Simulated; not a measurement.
# Tb: convergence and level of theory in optics

Aim: to see which settings the spectrum of Tb depends on, and what each costs.

Program: an electronic-structure code. Level of theory: DFT, PBE, plane-wave PAW, default files, scalar-relativistic, independent-particle optical response without local fields. Results are calculated unless marked as measured.

In doubt: a part-filled 4f shell, where there is one, can sit in one of many states, so energies may not be the lowest and differences between runs may mislead.

## Step 1: Set-up

The structure is hexagonal, space group P6_3/mmc (No. 194). The conventional cell has a = 3.601 Å, b = 3.601 Å, c = 5.694 Å, α = 90.00°, β = 90.00°, γ = 120.00°. Nearest to Tb lie 12 Tb at 3.53 to 3.60 Å.

## Step 2: Spectrum

With the density converged, the vertical transitions are summed over the zone.

input.yaml

```yaml
crystal:
  lattice:
    - [3.601, 0.0, 0.0]
    - [-1.8005, 3.118557479, 0.0]
    - [0.0, 0.0, 5.6936]
  atoms:
    - { symbol: Tb, position: [0.6666666667, 0.3333333333, 0.75], spin: 6.0 }
    - { symbol: Tb, position: [0.3333333333, 0.6666666667, 0.25], spin: 6.0 }
magnetization:
  spin_polarized: true
kpoints:
  mp_grid: { grid: [9, 9, 5] }
scf:
  occupations: { method: fermi_dirac, width: 0.05 }
hamiltonian:
  xc: pbe
  pseudopotentials: { kind: paw }
output:
  optics:
    e_range: [0, 20]
    de: 0.05
    sigma: 0.15
    drude_damping: 0.03
    nscf_kmesh: { grid: [12, 12, 6] }
    bands: { spectra_wanted_up_to: 20 }
```

Launch:

```bash
> dft run input.yaml --threads 4 --pin off --max-ram 8192MiB --backend cpu --events-out ev --progress --plain --runs-dir out
```

Numbers of over 12 decimals in the logs are rounded to 6 here.

The program printed:

```text
[...]
Crystal: 2 atoms, lattice volume = 63.939 Å³
Basis set: ecut = 420 eV, 1231 PW (Γ)
Bands: 30, of which v1, the nominal top of the filled ones, is band 19 counted from 1 (18 counted from 0)
[...]
Space group: P63/mmc (ITA 194), of the structure as read, at distance tolerance 4.0e-5 Å
[...]
k-points: 36 of 405
[...]
SCF 1 converged in 26 iterations: F = -19887.389008 eV  dr2 = 5.26e-13
[...]
SCF converged after 26 iterations
Magnetization: 12.0321 μB (25.0161 up, 12.9839 down)
[...]
Free energy (F): -19887.389008 eV
[...]
Fermi energy:    12.361652 eV
[...]
(head of the table of spectra)
# intraband_term = drude
# n_periodic_directions = 3
# eps1_interband_at_0(xx yy zz xy xz yz) = 241.667963 241.667963 203.182806 0.000000 -0.000000 0.000000
# eps1_interband_at_0_completed(xx yy zz) = 241.721663 241.721663 203.236839
# k_sum = mesh_cells
# eps2_relative_error = 0.0011
# drude_weight_relative_error = 0.0068
# eps1_interband_at_0_relative_error = 0.0076
# f_sum_interband_n_eff(xx yy zz) = 22.400404 22.400404 22.103485
# f_sum_interband_n_eff_momentum_only(xx yy zz) = 27.475346 27.475346 27.479033
# fermi_ev = 12.363276
# fermi_mp_grid = 12 12 6
# fermi_mp_shift = 0 0 0
# occupation_method = fermi_dirac
# smearing_width_ev = 5e-2
# drude_damping_ev = 3e-2
# drude_plasma_energy_squared_ev2(xx yy zz xy xz yz) = 8.640656 8.640656 15.151950 -0.000000 -0.000000 0.000000
# drude_plasma_energy_ev(xx yy zz) = 2.939499 2.939499 3.892551
# f_sum_intraband_n_eff(xx yy zz) = 0.400678 0.400678 0.702616
# f_sum_n_eff(xx yy zz) = 22.801083 22.801083 22.806101 of n_electrons = 38.000000
```

The job ended after 4.9 min (4 threads of Intel Xeon at 2.50GHz (Skylake/Cascade Lake), shared host; peak memory 2.3 GiB).

This step gave:

| Quantity | Value |
| --- | --- |
| magnetization | 12.03 μB |
| absolute magnetization | 12.04 μB |
| site moments | 5.932, 5.932 μB |
| main peak of the optical conductivity above 1 eV, first axis | 1.931 eV |
| centre of weight of the strongest loss peak in the window | 11.47 eV |
| Drude plasma energy, first axis | 2.939 eV |
| bands summed | 63 |
| spectra valid up to | 29.64 eV |
| program's estimate of the k-sum error in Im epsilon | 0.11 % |
| electrons in the f-sum | 22.80 |

The Im ε by photon energy; read off at these points:

```tsv
photon energy (eV)	E ∥ x or y	E ∥ z
1	34.0	31.9
2	21.9	18.1
3	9.71	12.9
4	5.65	5.17
5	3.40	2.66
6	2.51	2.50
7	2.36	1.52
8	2.71	2.49
9	1.26	1.55
10	0.805	0.778
11	0.486	0.502
12	0.420	0.489
13	0.331	0.339
14	0.267	0.256
15	0.205	0.188
16	0.155	0.209
17	0.140	0.163
18	0.127	0.113
19	0.123	0.0960
20	0.108	0.0816
```

## Step 3: Functional LDA

The cell stays as it is, so only the potential changes with the functional.

This step: DFT, LDA, plane-wave PAW, default files, scalar-relativistic, independent-particle optical response without local fields.

Changes to input.yaml since step 2:

```diff
@@ -15,3 +15,3 @@
 hamiltonian:
-  xc: pbe
+  xc: lda
   pseudopotentials: { kind: paw }
```

The program printed:

```text
[...]
Crystal: 2 atoms, lattice volume = 63.939 Å³
Basis set: ecut = 420 eV, 1231 PW (Γ)
Bands: 30, of which v1, the nominal top of the filled ones, is band 19 counted from 1 (18 counted from 0)
[...]
k-points: 36 of 405
[...]
SCF 1 converged in 19 iterations: F = -19467.241385 eV  dr2 = 2.70e-13
[...]
SCF converged after 19 iterations
Magnetization: 11.9845 μB (24.9923 up, 13.0077 down)
[...]
Free energy (F): -19467.241385 eV
[...]
Fermi energy:    12.047698 eV
[...]
(head of the table of spectra)
# intraband_term = drude
# n_periodic_directions = 3
[...]
# eps1_interband_at_0_completed(xx yy zz) = 284.702686 284.702686 257.256110
# k_sum = mesh_cells
# eps2_relative_error = 0.0013
# drude_weight_relative_error = 0.0060
# eps1_interband_at_0_relative_error = 0.0075
# f_sum_interband_n_eff(xx yy zz) = 22.386618 22.386618 22.055205
# f_sum_interband_n_eff_momentum_only(xx yy zz) = 28.615197 28.615197 28.369801
# fermi_ev = 12.049595
# fermi_mp_grid = 12 12 6
# fermi_mp_shift = 0 0 0
# occupation_method = fermi_dirac
# smearing_width_ev = 5e-2
# drude_damping_ev = 3e-2
[...]
# drude_plasma_energy_ev(xx yy zz) = 2.973525 2.973525 3.995120
# f_sum_intraband_n_eff(xx yy zz) = 0.410008 0.410008 0.740131
# f_sum_n_eff(xx yy zz) = 22.796626 22.796626 22.795336 of n_electrons = 38.000000
```

Elapsed: 5.4 min, on 4 threads; peak memory 2.3 GiB; 20 min of CPU time.

Numbers from this step:

| Item | Value |
| --- | --- |
| magnetization | 11.98 μB |
| absolute magnetization | 11.98 μB |
| site moments | 5.918, 5.918 μB |
| main peak of the optical conductivity above 1 eV, first axis | 1.917 eV |
| centre of weight of the strongest loss peak in the window | 11.32 eV |
| Drude plasma energy, first axis | 2.974 eV |
| spectra valid up to | 29.71 eV |
| program's estimate of the k-sum error in Im epsilon | 0.13 % |

The runs together, line E ∥ x or y. Im ε, E ∥ x or y against photon energy; read off at these points:

```tsv
photon energy (eV)	base run	functional LDA
0.5	61.6	59.6
1.0	34.0	36.3
1.5	23.6	24.5
2.0	21.9	22.0
2.5	15.7	15.3
3.0	9.71	9.75
3.5	7.54	7.59
4.0	5.65	5.95
4.5	3.95	4.06
5.0	3.40	3.54
5.5	3.14	3.07
6.0	2.51	2.58
6.5	2.64	2.67
7.0	2.36	2.16
7.5	2.39	2.34
8.0	2.71	2.61
8.5	2.25	2.05
9.0	1.26	1.15
9.5	1.02	0.980
10.0	0.805	0.717
10.5	0.607	0.568
11.0	0.486	0.452
11.5	0.424	0.397
12.0	0.420	0.397
12.5	0.406	0.408
13.0	0.331	0.329
13.5	0.293	0.295
14.0	0.267	0.263
14.5	0.228	0.225
15.0	0.205	0.204
15.5	0.186	0.188
16.0	0.155	0.152
16.5	0.154	0.156
17.0	0.140	0.144
17.5	0.133	0.136
18.0	0.127	0.129
18.5	0.119	0.123
19.0	0.123	0.131
19.5	0.125	0.129
20.0	0.108	0.114
```

The conductivity's main peak above 1 eV goes from 1.93 to 1.92 eV, the Drude plasma energy along the first axis goes from 2.94 to 2.97 eV and the centre of weight of the strongest loss peak goes from 11.5 to 11.3 eV, at about the same cost.

## Step 4: Functional r2SCAN

r2SCAN is a meta-GGA; through the kinetic-energy density it tends to open gaps somewhat over a GGA.

This step: DFT, r2SCAN, plane-wave PAW, default files, scalar-relativistic, independent-particle optical response without local fields.

Changes to input.yaml since step 3:

```diff
@@ -15,3 +15,3 @@
 hamiltonian:
-  xc: lda
+  xc: r2scan
   pseudopotentials: { kind: paw }
```

The program printed:

```text
[...]
Crystal: 2 atoms, lattice volume = 63.939 Å³
Basis set: ecut = 500 eV, 1665 PW (Γ), exchange–correlation on 108×108×180 points (64 copies of the dense FFT grid, shifted against one another)
Bands: 30, of which v1, the nominal top of the filled ones, is band 19 counted from 1 (18 counted from 0)
[...]
k-points: 36 of 405
[...]
SCF 1 converged in 36 iterations: F = -19913.577944 eV  dr2 = 3.12e-12
[...]
k-points: 50 of 405
[...]
SCF 2 converged in 6 iterations: F = -19913.842085 eV  dr2 = 1.06e-8
[...]
SCF 3 converged in 10 iterations: F = -19913.842085 eV  dr2 = 2.66e-12
k-points: 36 of 405 (time reversal used)
[...]
SCF converged after 10 iterations
Magnetization: 13.5277 μB (25.7639 up, 12.2361 down)
[...]
Free energy (F): -19913.842085 eV
[...]
Fermi energy:    12.520121 eV
[...]
(head of the table of spectra)
# intraband_term = drude
# n_periodic_directions = 3
[...]
# eps1_interband_at_0_completed(xx yy zz) = 73.225272 73.225272 104.602518
# k_sum = mesh_cells
# eps2_relative_error = 0.0003
# drude_weight_relative_error = 0.0055
# eps1_interband_at_0_relative_error = 0.0037
# f_sum_interband_n_eff(xx yy zz) = 23.691137 23.691137 23.731643
# f_sum_interband_n_eff_momentum_only(xx yy zz) = 24.507016 24.507016 24.550759
# fermi_ev = 12.510598
# fermi_mp_grid = 12 12 6
# fermi_mp_shift = 0 0 0
# occupation_method = fermi_dirac
# smearing_width_ev = 5e-2
# drude_damping_ev = 3e-2
[...]
# drude_plasma_energy_ev(xx yy zz) = 3.031042 3.031042 2.963777
# f_sum_intraband_n_eff(xx yy zz) = 0.426023 0.426023 0.407324
# f_sum_n_eff(xx yy zz) = 24.117160 24.117160 24.138967 of n_electrons = 38.000000
```

Run time: 24 min. Hardware: 4 threads; peak memory 3.4 GiB; 1.5 h of CPU time.

Numbers from this step:

* magnetization: 13.53 μB
* absolute magnetization: 13.58 μB
* site moments: 6.445, 6.445 μB
* main peak of the optical conductivity above 1 eV, first axis: 2.789 eV
* centre of weight of the strongest loss peak in the window: 12.66 eV
* Drude plasma energy, first axis: 3.031 eV
* spectra valid up to: 30.83 eV
* program's estimate of the k-sum error in Im epsilon: 0.03 %
* electrons in the f-sum: 24.12

The runs together, line E ∥ x or y. Im ε, E ∥ x or y against photon energy; read off at these points:

```tsv
photon energy (eV)	base run	functional r2SCAN
0.5	61.6	32.6
1.0	34.0	29.1
1.5	23.6	21.9
2.0	21.9	19.2
2.5	15.7	15.4
3.0	9.71	13.0
3.5	7.54	8.10
4.0	5.65	6.09
4.5	3.95	4.63
5.0	3.40	4.07
5.5	3.14	3.83
6.0	2.51	2.79
6.5	2.64	2.29
7.0	2.36	2.61
7.5	2.39	2.72
8.0	2.71	2.74
8.5	2.25	3.52
9.0	1.26	2.61
9.5	1.02	1.31
10.0	0.805	0.986
10.5	0.607	1.02
11.0	0.486	0.900
11.5	0.424	0.659
12.0	0.420	0.515
12.5	0.406	0.489
13.0	0.331	0.534
13.5	0.293	0.343
14.0	0.267	0.297
14.5	0.228	0.257
15.0	0.205	0.224
15.5	0.186	0.220
16.0	0.155	0.191
16.5	0.154	0.152
17.0	0.140	0.163
17.5	0.133	0.153
18.0	0.127	0.151
18.5	0.119	0.126
19.0	0.123	0.124
19.5	0.125	0.132
20.0	0.108	0.104
```

The conductivity's main peak above 1 eV goes from 1.93 to 2.79 eV, the Drude plasma energy along the first axis goes from 2.94 to 3.03 eV and the centre of weight of the strongest loss peak goes from 11.5 to 12.7 eV, at 4.8 times the base run's time.

## Step 5: Spin-orbit coupling

Spin-orbit coupling splits p, d and f bands, most on heavy atoms, and doubles the states to solve for.

This step: DFT, PBE, plane-wave PAW, default files, with spin-orbit coupling, independent-particle optical response without local fields.

input.yaml, the sections that differ from step 4:

```yaml
crystal:
  lattice:
    - [3.601, 0.0, 0.0]
    - [-1.8005, 3.118557479, 0.0]
    - [0.0, 0.0, 5.6936]
  atoms:
    - { symbol: Tb, position: [0.6666666667, 0.3333333333, 0.75], spin: 6.0, spin_axis: [0.0, 0.0, 1.0] }
    - { symbol: Tb, position: [0.3333333333, 0.6666666667, 0.25], spin: 6.0, spin_axis: [0.0, 0.0, 1.0] }
magnetization:
  noncollinear: true
  spin_orbit: true
hamiltonian:
  xc: pbe
  pseudopotentials: { kind: paw_fr }
# kpoints, scf, output: as in step 4
```

The program printed:

```text
Warning: scf.convergence.dr2_threshold = 1e-7 eV is looser than 1e-11 eV, the default for `output.optics` on PAW and all-electron files: empty levels that such a close leaves unsettled move lines of the spectra; set scf.convergence.dr2_threshold to the tightest value that every SCF of the run reaches
band count auto-derived: 60 (N_el = 38.0; filled up to band 38; 46 by the electrons, moments and atoms)
Engine: dft, x86_64-unknown-linux-gnu
Pseudopotentials: kind: paw_fr
Pseudopotential: Tb, paw_fr, valence charge 19, recommended cutoff 420 eV (normal), Tb.paw#standard-fr
Functional definition: PBE
  parameter kappa = 0.804
  parameter beta = 0.066725
  exchange = pbe_x(kappa = kappa, mu = beta*pi^2/3)
  correlation = pbe_c(beta = beta)
Crystal: 2 atoms, lattice volume = 63.939 Å³
Basis set: ecut = 420 eV, 1231 PW (Γ)
Bands: 60, of which v1, the nominal top of the filled ones, is band 38 counted from 1 (37 counted from 0)
Symmetry: 12 space group operations + 12 with time reversal
Magnetic group: BNS 194.270 (UNI 1500), of the structure as read, at distance tolerance 4.0e-5 Å
k-points: 36 of 405 (time reversal used)
Projection manifold: j_resolved (fully-relativistic pseudo-atomic orbitals)
Non-local potential: Tb, projectors of the file, l = 0: 3, l = 1: 4, l = 2: 4, l = 3: 6
PAW form: soft (Blöchl's): semilocal exchange-correlation on the pseudo side does not see the compensation charge
PAW one-centre angular grid: Tb, 590 points (default); XC on 64 Gauss nodes
Initial density: superposition of atomic densities (chi_scale 0.1, normalization cell)
Starting moments: Σ|m| = 12 μB on 2 of 2 sites
Initial wavefunctions: pseudopotential atomic-orbital guess
Functional: x = pbe(κ = 0.804, μ = 0.219515), c = pbe(β = 0.066725)
SCF iter   1: F=—  HF=-19907.417140 eV  |F-HF|=—  |Δ(HF+E_count)|=         —  Δρ=3.92e-1  dr2=4.68e-1  dr2_m=2.26e1  ethr=3.10e-3  |M|=1.25e1 ∫|m|=1.25e1 μB  |m|>n=0.0e0 m-floor=0.0e0 τ_xc=5.2e-15 mc-row=0.0e0  β_m=0.30  ⟨swp⟩=7.2  Hψ=11180  notcnv=0  defer=2
Mixer restart at iter 1: flushing history
preconditioner: auto → Kerker (q_TF=auto, 2.502 Å⁻¹)  [metal: Δε(μ)=0.016 eV  Ē_g=10.136 eV  σ=0.050 eV  W_gap=0.08  n_scr=22 (ndim 8)  ℏωp=27.1 eV  f_vac=0.000  D(μ)=9.44/eV (n_scr^D=134)]
spin=Noncollinear: Kerker preconditioning applied to the charge; magnetization (m_x, m_y, m_z) channels mix plain (no charge-response kernel on spin).
SCF iter   2: F=—  HF=-19908.232461 eV  |F-HF|=—  |Δ(HF+E_count)|=   8.15e-1  Δρ=2.90e-1  dr2=1.73e-1  dr2_m=1.24e1  ethr=1.23e-3  |M|=1.25e1 ∫|m|=1.25e1 μB  |m|>n=0.0e0 m-floor=0.0e0 τ_xc=4.3e-3 mc-row=0.0e0  β_m=0.65  ⟨swp⟩=3.0  Hψ=4153  notcnv=0  defer=38
SCF iter   3: F=—  HF=-19912.605327 eV  |F-HF|=—  |Δ(HF+E_count)|=    4.37e0  Δρ=3.79e-2  dr2=7.70e-1  dr2_m=1.21e-2  ethr=4.55e-4  |M|=1.23e1 ∫|m|=1.23e1 μB  |m|>n=0.0e0 m-floor=0.0e0 τ_xc=9.1e-3 mc-row=0.0e0  β_m=0.51  ⟨swp⟩=5.9  Hψ=6263  notcnv=0  defer=41
[...]
SCF iter   6: F=—  HF=-19909.462362 eV  |F-HF|=—  |Δ(HF+E_count)|=   3.49e-1  Δρ=2.49e-3  dr2=4.15e-3  dr2_m=9.17e-5  ethr=1.18e-4  |M|=1.22e1 ∫|m|=1.22e1 μB  |m|>n=0.0e0 m-floor=0.0e0 τ_xc=4.8e-3 mc-row=0.0e0  β_m=0.94  ⟨swp⟩=3.3  Hψ=5016  notcnv=0  defer=45
SCF iter   7: F=—  HF=-19909.442045 eV  |F-HF|=—  |Δ(HF+E_count)|=         —  Δρ=7.24e-3  dr2=4.90e-3  dr2_m=8.14e-3  ethr=1.09e-5  |M|=1.21e1 ∫|m|=1.21e1 μB  |m|>n=0.0e0 m-floor=0.0e0 τ_xc=4.1e-3 mc-row=0.0e0  β_m=0.94  ⟨swp⟩=2.8  Hψ=4742  notcnv=0  defer=74
Mixer restart at iter 7: flushing history
iteration 7: the lowest order of the open f orbitals that was found in this iteration's bands is taken; the next order that was found lies 88 meV over it there
SCF iter   8: F=—  HF=-19909.520299 eV  |F-HF|=—  |Δ(HF+E_count)|=   7.83e-2  Δρ=2.76e-3  dr2=7.31e-4  dr2_m=1.27e-3  ethr=1.09e-5  |M|=1.21e1 ∫|m|=1.21e1 μB  |m|>n=0.0e0 m-floor=0.0e0 τ_xc=6.9e-3 mc-row=0.0e0  β_m=0.97  ⟨swp⟩=3.0  Hψ=4411  notcnv=0  defer=74
[...]
SCF iter  12: F=—  HF=-19909.524846 eV  |F-HF|=—  |Δ(HF+E_count)|=         —  Δρ=1.26e-3  dr2=7.17e-4  dr2_m=2.34e-4  ethr=2.64e-7  |M|=1.19e1 ∫|m|=1.19e1 μB  |m|>n=0.0e0 m-floor=0.0e0 τ_xc=9.6e-3 mc-row=0.0e0  β_m=0.87  ⟨swp⟩=2.9  Hψ=4037  notcnv=0  defer=76
Mixer restart at iter 12: flushing history
SCF iter  13: F=—  HF=-19909.527998 eV  |F-HF|=—  |Δ(HF+E_count)|=   3.15e-3  Δρ=1.07e-2  dr2=5.42e-2  dr2_m=1.44e-2  ethr=2.64e-7  |M|=1.21e1 ∫|m|=1.21e1 μB  |m|>n=0.0e0 m-floor=0.0e0 τ_xc=9.6e-3 mc-row=0.0e0  β_m=0.37  ⟨swp⟩=3.0  Hψ=4924  notcnv=0  defer=76  recentre
SCF iter  14: F=—  HF=-19909.524834 eV  |F-HF|=—  |Δ(HF+E_count)|=   3.16e-3  Δρ=9.58e-4  dr2=4.50e-4  dr2_m=1.34e-4  ethr=2.64e-7  |M|=1.19e1 ∫|m|=1.19e1 μB  |m|>n=0.0e0 m-floor=0.0e0 τ_xc=9.6e-3 mc-row=0.0e0  β_m=0.38  ⟨swp⟩=3.0  Hψ=4991  notcnv=0  defer=76
SCF iter  15: F=—  HF=-19909.524816 eV  |F-HF|=—  |Δ(HF+E_count)|=   1.83e-5  Δρ=3.42e-4  dr2=5.29e-5  dr2_m=1.72e-5  ethr=2.64e-7  |M|=1.20e1 ∫|m|=1.20e1 μB  |m|>n=0.0e0 m-floor=0.0e0 τ_xc=9.6e-3 mc-row=0.0e0  β_m=0.42  ⟨swp⟩=1.0  Hψ=2171  notcnv=0  defer=76
SCF iter  16: F=—  HF=-19909.524817 eV  |F-HF|=—  |Δ(HF+E_count)|=   9.85e-7  Δρ=1.00e-4  dr2=3.45e-6  dr2_m=1.47e-6  ethr=1.39e-7  |M|=1.20e1 ∫|m|=1.20e1 μB  |m|>n=0.0e0 m-floor=0.0e0 τ_xc=9.6e-3 mc-row=0.0e0  β_m=0.71  ⟨swp⟩=1.1  Hψ=2085  notcnv=0  defer=76
SCF iter  17: F=—  HF=-19909.524820 eV  |F-HF|=—  |Δ(HF+E_count)|=   3.06e-6  Δρ=1.95e-4  dr2=1.80e-5  dr2_m=4.62e-6  ethr=9.08e-9  |M|=1.20e1 ∫|m|=1.20e1 μB  |m|>n=0.0e0 m-floor=0.0e0 τ_xc=9.6e-3 mc-row=0.0e0  β_m=0.71  ⟨swp⟩=2.0  Hψ=2459  notcnv=0  defer=76
SCF iter  18: F=—  HF=-19909.524820 eV  |F-HF|=—  |Δ(HF+E_count)|=   2.21e-7  Δρ=6.52e-5  dr2=1.79e-6  dr2_m=6.23e-7  ethr=9.08e-9  |M|=1.20e1 ∫|m|=1.20e1 μB  |m|>n=0.0e0 m-floor=0.0e0 τ_xc=9.5e-3 mc-row=0.0e0  β_m=0.85  ⟨swp⟩=2.0  Hψ=2902  notcnv=0  defer=76
SCF iter  19: F=—  HF=-19909.524820 eV  |F-HF|=—  |Δ(HF+E_count)|=   2.05e-7  Δρ=2.32e-5  dr2=1.79e-7  dr2_m=7.91e-8  ethr=4.70e-9  |M|=1.20e1 ∫|m|=1.20e1 μB  |m|>n=0.0e0 m-floor=0.0e0 τ_xc=9.5e-3 mc-row=0.0e0  β_m=0.93  ⟨swp⟩=1.8  Hψ=2263  notcnv=0  defer=76
SCF iter  20: F=-19909.524820 eV  HF=-19909.524820 eV  |F-HF|=1.10e-8  |Δ(HF+E_count)|=   6.29e-8  Δρ=5.28e-6  dr2=1.48e-8  dr2_m=3.20e-9  ethr=2.63e-10  |M|=1.19e1 ∫|m|=1.20e1 μB  |m|>n=0.0e0 m-floor=0.0e0 τ_xc=9.5e-3 mc-row=0.0e0  ⟨swp⟩=12.5  Hψ=8413  notcnv=0
SCF 1 converged in 20 iterations: F = -19909.524820 eV  dr2 = 1.48e-8
[...]
NSCF: frozen V_eff on 76 k-points
```

Wall time 51 min (4 threads); peak memory 3.9 GiB.

In the SCF lines HF is the Harris–Foulkes energy and dr2 the Hartree energy of the density residual, in eV; the loop may stop once dr2 is under the threshold and the program's other checks hold. Hψ counts applications of the Hamiltonian.

The run was cut off at the time limit after its SCF cycle had converged; no result of it is taken.

## Step 6: Cost and result

Missteps, static runs and runs along another axis are left out of this table.

Times are for 4 threads of Intel Xeon at 2.50GHz (Skylake/Cascade Lake), shared host. The series side by side:

```tsv
no.	run	main peak of the optical conductivity above 1 eV, first axis (eV)	centre of weight of the strongest loss peak in the window (eV)	Drude plasma energy, first axis (eV)	time	memory (GiB)
1	spectrum	1.931	11.47	2.939	4.9 min	2.3
2	functional LDA	1.917	11.32	2.974	5.4 min	2.3
3	functional r2SCAN	2.789	12.66	3.031	24 min	3.4
```

## Step 7: Summary of results

```json
{
 "main peak of the optical conductivity above 1 eV, first axis": "1.93 eV",
 "Drude plasma energy, first axis": "2.94 eV",
 "centre of weight of the strongest loss peak in the window, first axis": "11.5 eV"
}
```

**Reading.** The Drude plasma energy along the first axis moves most in “functional r2SCAN” (+3 %) and “functional LDA” (+1 %). Along x the bare Drude plasma energy is 2.9 eV; Re ε first rises through zero at 11.20 eV, higher, since interband strength adds to the carriers'. In the base run ε includes the program's bounded estimate of what the bands above those summed add. The carriers' damping of 0.03 eV is typed, not computed; at 0.8 eV the carriers give 1 % of Im ε along the first axis; the rest comes from the sum over bands, which at low energy also holds close bands and the noise of the mesh. Open f shells are treated without a Hubbard term, which puts f bands too near the Fermi level. Spin-orbit coupling is left out of the base run although heavy atoms are present. The magnetic state comes from one start and need not be the lowest. The Fermi-Dirac width of 0.05 eV acts as an electron temperature of 580 K in the carriers' term. Besides steps told in other documents, this task had 1 step that ran out of time; those not told in a step above aren't shown.

[Logs are printed without paths, hosts, clocks, repeated set-up lines and the standing remarks that a program may print on its own settings, such as how far it seeks lower states.]

[Hosts, paths, dates, database ids (printed as entryN), source tags and the programs' standing remarks are cut or masked in the printed files.]
